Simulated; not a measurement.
# AlAu (Pm-3m): a soft mode frozen in, part 3 of 3

Wanted: the energy along a soft mode of AlAu (Pm-3m) and the structure at the end.

DFT LDA, scalar-relativistic, plane waves, norm-conserving pseudopotentials.

So far. Step 5 (Energy along the mode, all amplitudes (two of the runs …): The lowest of the steps tried is at 0.22 Å, 4.04 meV/atom below the parent; the bottom of the well need not coincide with a step. Step 7 (The new phase in its own primitive cell): The largest force component left is 0.21 meV/Å and the pressure is 0.003 GPa, within the tolerances set. The cell now holds 16.20 Å³/atom. The relaxed cell has a = 4.180, c = 3.708 Å (conventional setting).

## (8) Modes of the new phase, k-mesh 10×10×10

A relaxed structure may still be a saddle point, so its zone-centre modes are computed. No field response is asked, since the mesh shows no gap.

Contents of input.yaml:

```yaml
crystal:
  lattice:
    - [4.1802194734, 0.0, 0.0]
    - [0.0, 4.1802194734, 0.0]
    - [0.0, 0.0, 3.708105059]
  atoms:
    - { symbol: Al, position: [0.0, 0.0, 0.0] }
    - { symbol: Al, position: [0.5, 0.5, 0.0] }
    - { symbol: Au, position: [0.0, 0.5, 0.396491731] }
    - { symbol: Au, position: [0.5, 0.0, 0.603508269] }
kpoints:
  mp_grid: { grid: [10, 10, 10] }
hamiltonian:
  xc: lda
  pseudopotentials: { kind: nc }
scf:
  occupations: { method: methfessel_paxton, width: 0.15 }
output:
  eigenvalues: true
phonons:
  method: dfpt
```

Launch:

```
$ dft run input.yaml --threads 4 --pin off --max-ram 7168MiB --backend cpu --events-out ev --progress --plain --runs-dir out
```

The program printed:

```text
zone centre: on kpoints.mp_grid the ground state, and the responses unless they are solved on pairs of k-points, stand on 216 of the mesh's 1000 k-points, reduced under 4 symmetry operations, with k and −k counted as one. Each operation leaves every solved displacement unchanged or reverses it
[...]
Crystal: 4 atoms, lattice volume = 64.796 Å³
Basis set: ecut = 1034.032677 eV, 4871 PW (Γ), exchange–correlation on 96×96×80 points (8 copies of the dense FFT grid, shifted against one another)
Bands: 27, of which v1, the nominal top of the filled ones, is band 22 counted from 1 (21 counted from 0)
Symmetry: 16 space group operations
k-points: 216 of 1000 (irreducible under 4 space group operations, time reversal used)
[...]
SCF iter   1: F=—  HF=-8163.511195 eV  |F-HF|=—  |Δ(HF+E_count)|=         —  Δρ=1.25e-1  dr2=1.30e1  ethr=3.10e-3  ⟨swp⟩=7.8  Hψ=29956  notcnv=0
[...]
SCF iter  12: F=-8160.265348 eV  HF=-8160.265348 eV  |F-HF|=1.82e-12  |Δ(HF+E_count)|=  4.55e-12  S|Δr|=    0.00e0  Δρ=4.57e-8  dr2=9.44e-13  ethr=1.00e-12  ⟨swp⟩=14.6  Hψ=40804  notcnv=0
SCF 1 converged in 12 iterations: F = -8160.265348 eV  dr2 = 9.44e-13
DFPT response loops at Γ: preconditioner auto → Kerker (q_TF=auto, 2.558 Å⁻¹) (partly filled bands, converged f_vac=0.001); β = 1.00, the filter's whole step (`scf.mixing.beta` (0.50) is not read by the response loops under this deck's `scf.mixing.preconditioner`; to damp them name `kerker` or `kerker_dos`, under which they read `scf.mixing.beta`, and type it under 1.00, their step now; both keys bind the ground state too); Broyden in place of MSR1
SCF converged after 12 iterations
[...]
Free energy (F): -8160.265348 eV
[...]
Internal energy: -8160.264020 eV  (E = F + TS)
E sigma→0 (E₀):  -8160.265016 eV
Entropy (-TS):   -0.001328 eV (-0.332 meV/atom)
Fermi energy:    15.535526 eV
[...]
--- Band table (eV; the first three rows and the last of 216) ---
  k-point 0: bands = [... 18 lower, 11.5528, 13.0347, 13.0347, 13.8125, 17.6351, 17.8795, 18.1422, 20.7017, ... 1 higher]
  k-point 1: bands = [... 18 lower, 11.5373, 13.2953, 13.2953, 13.4236, 16.8414, 17.5343, 19.7510, 20.8661, ... 1 higher]
  k-point 2: bands = [... 18 lower, 11.4954, 12.4940, 13.9896, 13.9896, 16.3427, 17.2701, 21.2813, 21.2813, ... 1 higher]
  k-point 215: bands = [... 18 lower, 10.8945, 10.8945, 12.4891, 12.4891, 14.6113, 14.6113, 15.6062, 15.6062, ... 1 higher]
--- Phonons (Γ-DFPT): 4 representative perturbations + reference, on 216 of 1000 k-points (Σ response iterations 14) ---
  k mesh reduced under 4 symmetry operations, with k and −k counted as one. Each operation leaves every solved displacement unchanged or reverses it
  ASR residual: 1.132e-4 → 0.000e0 eV/Å²; symmetrization residual: 6.717e-6 eV/Å²
  ASR residual per site (eV/Å²): 3.16e-6 3.16e-6 1.13e-4 1.13e-4
  Γ frequencies (cm⁻¹): 0.00 0.00 0.00 51.16 51.16 84.55 202.51 205.40 205.40 235.03 295.34 295.34
  non-analytic LO–TO correction: not included (Born effective charges unavailable; polar crystals: no LO–TO splitting at Γ)
```

It took 2.9 min on 4 threads of Arm Neoverse V1, shared host; peak memory 3.6 GiB.

This step gave:

```yaml
sum_rule_residual_before_enforcement: 1.13e-4 eV/Å²
point_group: 4/mmm
highest_optical_mode_at_the_zone_centre_no_lo_to_term: 295.3 cm⁻¹
lowest_optical_zone_centre_mode: 51.16 cm⁻¹
```

Patterns of degenerate modes are one choice out of their space. Modes at Γ, with each element's share of the kinetic energy:

| mode | frequency (cm⁻¹) | symmetry | Al % | Au % |
| --- | --- | --- | --- | --- |
| 1 | 0.0 | acoustic | 12 | 88 |
| 2 | 0.0 | acoustic | 12 | 88 |
| 3 | 0.0 | acoustic | 12 | 88 |
| 4 | 51.2 | Eg | 6 | 94 |
| 5 | 51.2 | Eg | 6 | 94 |
| 6 | 84.5 | A1g | 0 | 100 |
| 7 | 202.5 | B1g | 100 | 0 |
| 8 | 205.4 | Eu | 88 | 12 |
| 9 | 205.4 | Eu | 88 | 12 |
| 10 | 235.0 | A2u | 88 | 12 |
| 11 | 295.3 | Eg | 94 | 6 |
| 12 | 295.3 | Eg | 94 | 6 |

Displacements in mode 5 (51.2 cm⁻¹), the largest set to 1:
```
Al1  0.70 -0.25  0.00
Al2 -0.70  0.25  0.00
Au3 -1.00 -0.36  0.00
Au4  1.00  0.36  0.00
```

Displacements in mode 12 (295.3 cm⁻¹), the largest set to 1:
```
Al1 -1.00  0.00  0.00
Al2  1.00  0.00  0.00
Au3 -0.10  0.00  0.00
Au4  0.10  0.00  0.00
```

Before it was imposed, the acoustic sum rule was missed by 1.1e-4 eV/Å². Small misses are needed for a sound result but don't prove that mesh and cutoff are converged. The lowest optical mode is real, 51.2 cm⁻¹.

## (9) The phases reached

The phases reached along the modes that were followed are set side by side.

Energies are those of the first relaxation, on the mesh of the frozen mode; space group, volume and gap are those of the last relaxation. Phases, by row:

| mode frozen in | space group | energy from parent (meV/atom) | volume (Å³/atom) | gap on mesh (eV) | lowest zone-centre optical mode (cm⁻¹) | largest shift (Å) |
| --- | --- | --- | --- | --- | --- | --- |
| parent | Pm-3m | 0 | 15.59 | 0 | – | – |
| q = (0, -0.5, -0.5), 47i cm⁻¹ | Pmma | -26.75 | 15.93 | 0 | -48.9 | 0.194 |
| q = (0, -0.5, -0.5), 47i cm⁻¹ | Cmmm | -18.69 | 15.69 | 0 | 30 | 0.171 |
| q = (0, -0.5, -0.5), 42i cm⁻¹ | P4/nmm | -29.3 | 16.2 | 0 | 51.2 | 0.41 |

## (10) Summary of results

```
unstable mode of the parent                                                      : q = (0, -0.5, -0.5), 42i cm⁻¹
depth at the lowest point sampled                                                : 4.04 meV/atom
largest atomic shift at that point                                               : 0.22 Å
space group reached (within 0.01 Å)                                              : P4/nmm
energy gained over the parent (first relaxation, on the mesh of the frozen mode) : 29.3 meV/atom
volume per atom, phase reached                                                   : 16.2 Å³
lowest optical zone-centre mode, phase reached                                   : 51.2 cm⁻¹
highest optical mode at the zone centre (no LO-TO term), phase reached           : 295 cm⁻¹
```

What this shows: Along this mode the structure falls into P4/nmm, 29.3 meV/atom below the parent. At the parent's cell the well is 4.037 meV/atom deep on the steps tried, with its lowest point at a shift of 0.22 Å. Relaxing atoms and cell changes the gain by +25.26 meV/atom against the lowest step (energies at zero smearing). Most of the total comes from this relaxation. The new phase has no imaginary mode at the zone centre of its cell; other wavevectors were not checked. Of the 3 patterns followed to their end from this parent, this one reaches the lowest energy. Each path keeps the symmetry of its pattern, so a lower phase may lie along a pattern not tried. With no gap, or one that is small against the smearing, the frequencies hang on the k mesh and the smearing, most of all near Kohn anomalies. Spin-orbit coupling is left out, which can matter for the heavy elements here. A phonon run warned that its eigensolver left some bands unconverged in a pass.

[Logs are printed without paths, hosts, clocks, repeated set-up lines and the standing remarks that a program may print on its own settings, such as how far it seeks lower states.]

[Hosts, paths, dates, database ids (printed as entryN), source tags and the programs' standing remarks are cut or masked in the printed files.]
